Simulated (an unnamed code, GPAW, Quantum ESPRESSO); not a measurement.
# Bands by layer and vacuum level of the (100) face of CsCl-type TiAl (6-atom slab), part 2 of 8

How far below the vacuum do the levels of the (100) face of CsCl-type TiAl (6-atom slab) lie, and where along the normal do they sit?

unnamed code, Quantum ESPRESSO 7.5 and GPAW 26.7.0; DFT, LDA, plane-wave PAW, default files, scalar-relativistic (the session's first sound run).

So far, work function, upper face (eV): step 3 (relaxation) 4.16.

## (4) Layer-resolved bands, DOS and potential

The main run: bands along the zone's path, each state's share in the top and middle regions, the DOS and the planar potential.

Contents of input.yaml:

```yaml
crystal:
  lattice:
    - [3.179064, 0.0, 0.0]
    - [0.0, 3.179064, 0.0]
    - [0.0, 0.0, 21.94766]
  atoms:
    - { symbol: Ti, position: [1.0, 1.0, 0.6670857556] }
    - { symbol: Al, position: [0.5, 0.5, 0.6016648254] }
    - { symbol: Ti, position: [1.0, 1.0, 0.5329837069] }
    - { symbol: Al, position: [0.5, 0.5, 0.463788121] }
    - { symbol: Ti, position: [1.0, 1.0, 0.391364364] }
    - { symbol: Al, position: [0.5, 0.5, 0.318940607] }
kpoints:
  mp_grid: { grid: [12, 12, 1] }
scf:
  occupations: { method: fermi_dirac, width: 0.05 }
  n_extra_bands: 8
hamiltonian:
  xc: lda
  pseudopotentials: { kind: paw }
output:
  forces: true
  write_potential: true
  volumetric_format: []
  efg: { contact_densities: true }
  dos:
    projected: true
    de: 0.05
    e_range: [-30, 12]
    method: { smearing: { sigma: 0.15, scheme: gaussian } }
  eigenstates:
    kpoints:
      - [0.5, 0.5, 0.0]
      - [0.475, 0.475, 0.0]
      - [0.45, 0.45, 0.0]
      - [0.425, 0.425, 0.0]
      - [0.4, 0.4, 0.0]
      - [0.375, 0.375, 0.0]
      # [... 40 more points ...]
      - [0.5, 0.42857143, 0.0]
      - [0.5, 0.46428571, 0.0]
    e_range: [-8.0, 4.0]
    unfold:
      supercell_matrix: [[1, 0, 0], [0, 1, 0], [0, 0, 1]]
      layers:
        axis: 3
        edges: [0.136689, 0.427576, 0.427676, 0.567224, 0.567324, 0.849337]
efield:
  axis: 3
  dipole_correction: true
```

On the command line:

```bash
dft run input.yaml --threads 8 --pin off --max-ram 14336MiB --backend cpu --events-out ev --progress --plain --runs-dir out
```

Numbers of over 12 decimals in the logs are rounded to 6 here.

Output:

```text
[...]
Crystal: 6 atoms, lattice volume = 221.813 Å³
Basis set: ecut = 420 eV, 4377 PW (Γ)
Bands: 31, of which v1, the nominal top of the filled ones, is band 23 counted from 1 (22 counted from 0)
Symmetry: 8 space group operations
[...]
k-points: 28 of 144
[...]
SCF iter   1: F=—  HF=-8888.636704 eV  |F-HF|=—  |Δ(HF+E_count)|=         —  Δρ=6.65e-3  dr2=2.90e-1  ethr=1.77e-3  p=0.008 e·Å  D=6.23e-3 V/Å  ΔV_dip=-0.14 eV  dr2_dipole=1.94e-2  V_vac-E_F(+/−)=3.72/3.84 eV  ⟨swp⟩=8.5  Hψ=4323  notcnv=0
[...]
SCF iter  10: F=-8888.600520 eV  HF=-8888.600520 eV  |F-HF|=1.86e-8  |Δ(HF+E_count)|=   1.89e-8  Δρ=1.56e-6  dr2=1.93e-8  ethr=2.22e-10  p=-0.041 e·Å  D=-3.38e-2 V/Å  ΔV_dip=0.74 eV  dr2_dipole=5.17e-9  V_vac-E_F(+/−)=4.16/3.42 eV  ⟨swp⟩=12.1  Hψ=6159  notcnv=0
[...]
SCF 1 converged in 10 iterations: F = -8888.600520 eV  dr2 = 1.93e-8
[...]
efield: sawtooth ramp at fractional position 0.9430 (kept from the solve that this one continues, or follows in the run), width 0.1000; the density the first Hamiltonian is built on has a dipole p = -0.041 e·Å; the dipole correction subtracts the counter field D = -3.38e-2 V/Å, which shifts the + side's vacuum level by +0.74 eV against the − side's; the planar-averaged density in the ramp window peaks in size at 2.1e-5 e/Å³
[...]
SCF converged after 10 iterations
Free energy (F): -8888.600520 eV
[...]
Internal energy: -8888.537844 eV  (E = F + TS)
E sigma→0 (E₀):  -8888.569182 eV
Entropy (-TS):   -0.062676 eV (-10.446 meV/atom)
Fermi energy:    2.805053 eV
Dipole field:    D = -0.033692 V/Å  (p = -0.041300 e·Å, saw-weighted, corrected)
Work function:   Φ+ = 4.1602 eV   Φ− = 3.4211 eV
[...]
--- Forces (eV/Å), atoms counted from 1 ---
  atom   1  Ti     0.00000000     0.00000000     0.00386559
  atom   2  Al    -0.00000000    -0.00000000    -0.00968873
  atom   3  Ti    -0.00000000    -0.00000000    -0.00418547
  atom   4  Al    -0.00000000     0.00000000    -0.18096400
  atom   5  Ti    -0.00000000     0.00000000    -0.61276011
  atom   6  Al     0.00000000     0.00000000     0.80357010
  max |Σ_I F_I| component: 1.63e-4 eV/Å
[...]
atom   1  Ti V_zz =    +3.203758   η = 0.0000   by run symmetry: allowed
            electrostatic potential = -2520.310726 V   contact ρ = 56419.929089 e/Å³
  atom   2  Al V_zz =    -0.695488   η = 0.0000   by run symmetry: allowed
            electrostatic potential = -1224.814989 V   contact ρ = 9986.869765 e/Å³
  atom   3  Ti V_zz =    -0.955526   η = 0.0000   by run symmetry: allowed
            electrostatic potential = -2520.839973 V   contact ρ = 56419.657265 e/Å³
  atom   4  Al V_zz =    -0.147392   η = 0.0000   by run symmetry: allowed
            electrostatic potential = -1224.416109 V   contact ρ = 9985.817537 e/Å³
  atom   5  Ti V_zz =    +2.318342   η = 0.0000   by run symmetry: allowed
            electrostatic potential = -2520.501565 V   contact ρ = 56418.332099 e/Å³
  atom   6  Al V_zz =    +3.237645   η = 0.0000   by run symmetry: allowed
            electrostatic potential = -1223.225915 V   contact ρ = 9988.651706 e/Å³
--- Band table (eV; the first three rows and the last of 28) ---
  k-point 0: bands = [... 19 lower, 1.8436, 2.2664, 2.8614, 3.0168, 3.0168, 3.4388, 3.6086, 3.6086, ... 4 higher]
  k-point 1: bands = [... 19 lower, 1.8183, 2.2862, 2.7415, 2.9882, 3.0451, 3.4063, 3.6213, 3.7051, ... 4 higher]
  k-point 2: bands = [... 19 lower, 1.7032, 2.2599, 2.6288, 2.8068, 3.1239, 3.4933, 3.6347, 3.8124, ... 4 higher]
  k-point 27: bands = [... 19 lower, 1.2631, 1.2631, 1.7493, 3.0195, 3.1687, 3.7709, 3.7709, 4.5647, ... 4 higher]
```

The job ended after 6 s (8 threads of AMD EPYC 7B13 (Zen 3), shared host; peak memory 0.87 GiB; 41 s of CPU time).

Numbers from this step:

* free energy: -8888.6005 eV
* energy at zero smearing: -8888.5692 eV
* smearing term TS: 0.06268 eV
* Fermi energy: 2.805 eV
* share of occupied states in no projected shell: 0.0145 of the occupied states in the window
* DOS at the Fermi level: 7.785 states/eV/cell
* work function, upper face: 4.161 eV
* work function, lower face: 3.42 eV

A(k,E), total over k along the path and E. Zero: Fermi level.

Ten even steps from '_' (0.04 eV⁻¹) to '@' (6.58 eV⁻¹), each cell a mean:
```
====##@@##====++**##++------++##%%##**======++****######====
--==++##@@@@##******************##%%%%%%########****##++==--
==------++##%%%%**++++******++====++########++==++**==----==
......::--==++++++++++======++++++++++++****++++++--::......
....::::::::----====--------------::--++********==::::::....
::::......::----------------------====------------::....::::
--::::::----====++++============--::::..::::::..::--::::::--
----::----==++++--::::......::----::::::......::::::--------
::--++++****--..::::::........::--::::::......::::--==++--::
****++++==--::..____..............::--............::::--++**
++==--::..__....__________________::::..________..::--==++++
..::::..________..______________..............::::::----::..
........__________....______....______....::......--::......
..::::....__________..........________........::--::..::::..
............__________________________..----==--::::::......
..............______________________..::::--::::::....::....
____............__________________......::::::::::::..______
______........__....__________..........::::::....__________
________........__..............__........__________________
__________......________..________......____________________
____________..__....__________........______________________
______________..__......__......__..________________________
```
Columns: k along the path (Å⁻¹) from 0 to 3.37; rows upwards: E (eV) from -7.7 to 1.29.

A(k,E), top over k along the path and E. Zero: Fermi level.

Ten even steps from '0' (0.01 eV⁻¹) to '9' (2.96 eV⁻¹), each cell a mean:
```
455874455432223577543344346654
444699764444444555556655567444
222235764335554444555545663222
111234456665555555566654432111
012222233333333322355565312210
111001122333333333322224310111
100113344443333321101111231001
011343442111111221011011123210
235444211111111122111000112432
764432100001111002210000011367
542100010000000002210000122345
111000001000000010111011112211
110000000110000100011111111111
011000000001110000000001111110
000100000000000000001111111000
000110000000000000001222210000
000011000000000000012211110000
000001000000000000011111000000
000000100011111000100000000000
000000010000000001000000000000
000000001000000010000000000000
000000000110001100000000000000
```
Columns: k along the path (Å⁻¹) from 0 to 3.37; rows upwards: E (eV) from -7.7 to 1.29.

A(k,E), middle over k along the path and E. Zero: Fermi level.

Ten even steps from '_' (0.02 eV⁻¹) to '@' (1.81 eV⁻¹), each cell a mean:
```
====##@@##++++**%%##++::::::==****++--::::::--==**######++==
----==##@@@@%%##%%**==------==++%%@@############**++##++----
::::::==**%%@@@@**++++**##****++**##@@@@####**====++==::::::
......::==++++++++++++==========++++++++**##++==++==::......
....--::....::::--====------==------==**##**##%%++--::--....
----..........::----------------======--========--::....----
--........::==**############**++--::::..--==--::::--::::::--
::::..::--++@@%%++--::::::::--====::::--::..::----::::::::::
----==**%%@@==::::::..........::==--::--::..::::--====------
%%%%%%@@%%++--..____..............====............::--++##%%
%%##**==::....::________________..----..________..::==##%%%%
::----..______..::..__________..::..--....__......::++==--::
......::________..::..______..::..__..::........::==--......
..........__________..::::::..________::::....--++--..::....
::::........__________________________..====++==::::::..::::
--==--........______________________..::::==----::::--====--
____::--........__________________......::--------==--..____
______::::..__..::..__________..::..__..--====--::..________
________::::..____..::......::..____..::::....______________
__________--....________....______....--____________________
__________..--..________________....--______________________
____________..--__________________--..______________________
```
Columns: k along the path (Å⁻¹) from 0 to 3.37; rows upwards: E (eV) from -7.7 to 1.29.

A(k,E), bottom over k along the path and E. Zero: Fermi level.

Values in eV⁻¹, 12 rows by 16 columns, each cell a mean:
```
0.65 1.65 1.40 0.93 1.46 1.76 1.68 1.75 2.24 2.19 1.61 1.41 1.89 1.77 1.52 0.66
1.06 0.72 1.30 1.68 1.45 1.24 1.18 1.15 0.93 1.04 1.50 1.60 0.99 0.98 0.73 1.06
0.35 0.35 0.48 0.97 1.00 0.70 0.61 0.64 0.79 0.67 0.95 1.14 1.21 0.56 0.33 0.34
1.35 0.97 1.06 0.95 0.75 0.75 0.74 0.75 0.77 0.89 0.53 0.57 0.45 0.61 0.76 1.34
0.92 1.09 1.01 0.75 0.61 0.50 0.37 0.44 0.66 0.74 0.72 0.44 0.62 0.95 1.28 0.94
0.63 0.53 0.35 0.34 0.20 0.23 0.34 0.28 0.19 0.49 0.41 0.31 0.36 0.52 0.53 0.64
0.40 0.50 0.16 0.10 0.29 0.23 0.12 0.17 0.31 0.18 0.38 0.49 0.48 0.54 0.59 0.40
0.51 0.51 0.50 0.11 0.08 0.23 0.35 0.30 0.11 0.07 0.33 0.69 0.89 0.75 0.53 0.51
0.26 0.31 0.44 0.44 0.11 0.06 0.07 0.06 0.07 0.29 0.68 0.76 0.52 0.38 0.28 0.26
0.05 0.11 0.31 0.39 0.43 0.25 0.13 0.18 0.39 0.42 0.40 0.28 0.23 0.15 0.07 0.05
0.02 0.03 0.13 0.35 0.31 0.30 0.38 0.35 0.25 0.40 0.19 0.06 0.05 0.03 0.03 0.02
0.01 0.02 0.03 0.18 0.34 0.41 0.25 0.34 0.42 0.23 0.06 0.03 0.02 0.02 0.02 0.01
```
Columns: k along the path (Å⁻¹) from 0 to 3.37; rows upwards: E (eV) from -7.7 to 1.29.

Peaks of A(k,E) at the labelled points: for each region the eleven nearest the zero at most, each over 6 % of that point's highest, and the highest may be left out; weight and spread sum the levels within three half widths or 0.3 eV, so near peaks share levels. Peaks of the spectral function, the first 40 of 96 rows:

```
point  weight on  E (eV)  A (1/eV)  weight near the peak  rms spread of levels (eV)
    M      total    -4.9     1.767                     1                          0
    M      total      -4     1.919                     1                          0
    M      total   -2.94     4.329                     5                       0.21
    M      total   -2.56     5.244                     5                       0.21
    M      total   -1.54     3.752                     3                      0.229
    M      total   -1.08     2.333                     3                      0.229
    M      total     0.3      3.27                     2                      0.075
    M      total    0.96     3.803                     3                      0.284
    M        top    -4.9      0.29                 0.149                          0
    M        top      -4     0.396                 0.176                          0
    M        top   -2.58     2.637                 2.368                      0.193
    M        top   -1.06      0.65                 0.358                      0.118
    M        top    0.22     0.996                 0.509                      0.037
    M        top    0.96     2.236                 1.335                      0.093
    M     middle    -4.9     1.028                 0.614                          0
    M     middle      -4     0.487                 0.216                          0
    M     middle   -2.96     1.925                 1.951                      0.221
    M     middle   -2.56     1.759                 1.951                      0.221
    M     middle   -1.52     0.614                 0.739                      0.228
    M     middle   -1.06     0.927                 0.739                      0.228
    M     middle    0.32      0.58                 0.311                      0.075
    M     middle    0.96     1.041                  0.71                      0.251
    M     bottom    -4.9     0.447                 0.237                          0
    M     bottom      -4     1.035                 0.608                          0
    M     bottom   -2.94     0.616                 0.678                      0.217
    M     bottom   -2.52     0.886                 0.678                      0.217
    M     bottom   -1.54     2.873                 1.901                      0.137
    M     bottom    0.34     1.792                 1.179                      0.069
    Γ      total   -6.46     1.658                     1                          0
    Γ      total   -4.24     1.679                     1                          0
    Γ      total   -2.48     1.826                     1                          0
    Γ      total   -1.38     3.727                     3                      0.204
    Γ      total   -0.98     2.736                     4                      0.355
    Γ      total   -0.54     2.608                     3                      0.417
    Γ      total    0.18     5.142                     4                      0.215
    Γ      total    0.76      5.02                     5                      0.269
    Γ        top   -6.46     0.469                 0.279                          0
    Γ        top   -4.24     0.513                 0.303                          0
    Γ        top   -2.48     0.563                 0.298                          0
    Γ        top    -1.4     1.356                 1.049                      0.204
```

The DOS has structure finer than the step of the table below, so its rows give means over 0.5 eV, whole bins alone (the curve runs from -10.8 to 1.02 eV). Peaks (eV: height): total -2.27: 6.11, 0.72: 12.6; Ti 3d 0.72: 9.78; Al 3p -2.27: 2.78, 0.72: 1.73; Al 3s -6.97: 0.434, -5.67: 1.04, -2.27: 0.298, 0.72: 0.435; Ti 4s -7.28: 0.367, -6.38: 0.330, -2.27: 0.322, -0.17: 0.503.

* holds the states left over by the projection beside any projected weight of its own. DOS against E, zero at the Fermi level; means over each step; values in states/eV/cell:

```
E (eV)   total    Ti 3d    Al 3p   Al 3s   Ti 4s   Ti 4p*
 -10.0       0        0        0       0       0        0
  -9.5  2.0e-4        0   7.5e-6  6.4e-5  1.3e-4   9.2e-7
  -9.0   0.152   2.6e-4  0.00868  0.0483  0.0943   8.8e-4
  -8.5   0.415  0.00205   0.0437   0.134   0.232  0.00377
  -8.0   0.543  0.00651   0.0876   0.190   0.251  0.00741
  -7.5   0.838   0.0177    0.161   0.319   0.328   0.0132
  -7.0   0.981   0.0396    0.235   0.377   0.310   0.0190
  -6.5    1.31   0.0828    0.306   0.624   0.270   0.0304
  -6.0    1.78    0.185    0.425   0.899   0.223   0.0432
  -5.5    2.02    0.387    0.485   0.969   0.135   0.0450
  -5.0    1.85    0.521    0.432   0.790  0.0818   0.0295
  -4.5    1.44    0.425    0.408   0.505  0.0860   0.0175
  -4.0    1.60    0.428    0.628   0.339   0.185   0.0213
  -3.5    1.53    0.398    0.739   0.152   0.218   0.0248
  -3.0    2.62    0.867     1.28   0.174   0.252   0.0488
  -2.5    3.93     1.56     1.85   0.191   0.253   0.0757
  -2.0    4.65     2.10     2.08   0.180   0.194   0.0961
  -1.5    4.32     2.43     1.58  0.0917  0.0966    0.132
  -1.0    4.42     2.97     1.09  0.0711   0.157    0.141
  -0.5    3.96     3.12    0.468  0.0393   0.222    0.112
   0.0    7.74     6.27    0.670   0.118   0.465    0.215
   0.5    10.1     8.05     1.23   0.258   0.331    0.279
```

Sums over each group's atoms; a table of it gives point samples, which can step over narrow peaks. Table of DOS of the group by E, zero at the Fermi level; 7 of 12 lines; values in states/eV:

```
E (eV)  other layers: Ti 3d  layer 1: Ti 3d  layer 3: Ti 3d  other layers: Al 3p  layer 2: Al 3p  middle: Al 3p  other layers: Al 3s
-10.72                    0               0               0                    0               0              0                    0
-10.12                    0               0               0                    0               0              0                    0
 -9.53                    0               0               0                    0               0              0                    0
 -8.93               7.4e-5          1.2e-4          1.4e-4              0.00340         0.00544        0.00274              0.00846
 -8.32               8.1e-4         0.00114          6.3e-4              0.00984          0.0185         0.0207               0.0152
 -7.92              0.00281         0.00341         0.00205               0.0193          0.0370         0.0571               0.0432
 -7.33              0.00669         0.00818         0.00889               0.0437          0.0571         0.0958                0.110
 -6.72              0.00866          0.0105          0.0174               0.0469          0.0549         0.0684               0.0815
 -6.12               0.0478          0.0356          0.0710                0.131           0.156          0.155                0.303
 -5.53                0.118          0.0729           0.200                0.161           0.168          0.191                0.307
 -4.92                0.224          0.0582           0.211                0.131           0.106          0.125                0.335
 -4.33                0.239          0.0594           0.134                0.136           0.123          0.181                0.270
 -3.73                0.164          0.0634           0.148                0.165           0.284          0.253                0.130
 -3.12                0.217           0.188           0.351                0.161           0.594          0.463               0.0840
 -2.52                0.449           0.319           0.497                0.299           0.645          0.613               0.0593
 -1.93                0.713           0.553           0.592                0.630           0.553          0.559               0.0387
 -1.52                0.797           0.728           0.821                0.732           0.466          0.459               0.0363
 -0.93                 1.40           0.877           0.770                0.426           0.331          0.258               0.0387
 -0.33                0.753            1.62            1.51               0.0975           0.159          0.112               0.0112
  0.07                 1.99            2.59            1.83                0.309           0.196          0.256               0.0435
  0.28                 2.41            2.43            2.19                0.342           0.296          0.273               0.0720
  0.88                 2.86            4.05            2.54                 1.09           0.348          0.254                0.330
```

This run's widths, added to any smearing of the DOS itself: Gaussian 0.15 eV, Lorentzian 0.05 eV plus 0.05 an eV of depth. Table of intensity by binding energy, zero at the Fermi level; values in % of the maximum within 13 eV:

```
binding energy (eV)  21.2 eV  100 eV  1486.7 eV  9251.7 eV
                 -1    0.652   0.626      0.953      0.948
                  0     57.6    57.4       57.4       37.2
                  1     49.8    45.5       56.1       31.7
                  2     33.1    30.9       51.9       43.6
                  3     15.5    15.2       36.5       47.6
                  4     7.41    6.99       30.9       52.0
                  5     8.29    7.81       46.5       79.2
                  6     4.22    4.60       50.4       97.5
                  7     1.54    1.88       29.8       66.0
                  8    0.645   0.845       18.2       43.9
                  9    0.244   0.304       6.67       16.7
                 10   0.0989   0.107       1.24       2.80
```

(Part 2 of 8 ends here.)

[Logs are printed without paths, hosts, clocks, repeated set-up lines and the standing remarks that a program may print on its own settings, such as how far it seeks lower states.]

[Hosts, paths, dates, database ids (printed as entryN), source tags and the programs' standing remarks are cut or masked in the printed files.]

[Maps of the electrostatic potential energy from the unnamed code leave out the sawtooth potential of an applied field or a dipole correction, so their vacuum need not be flat; work functions include it.]
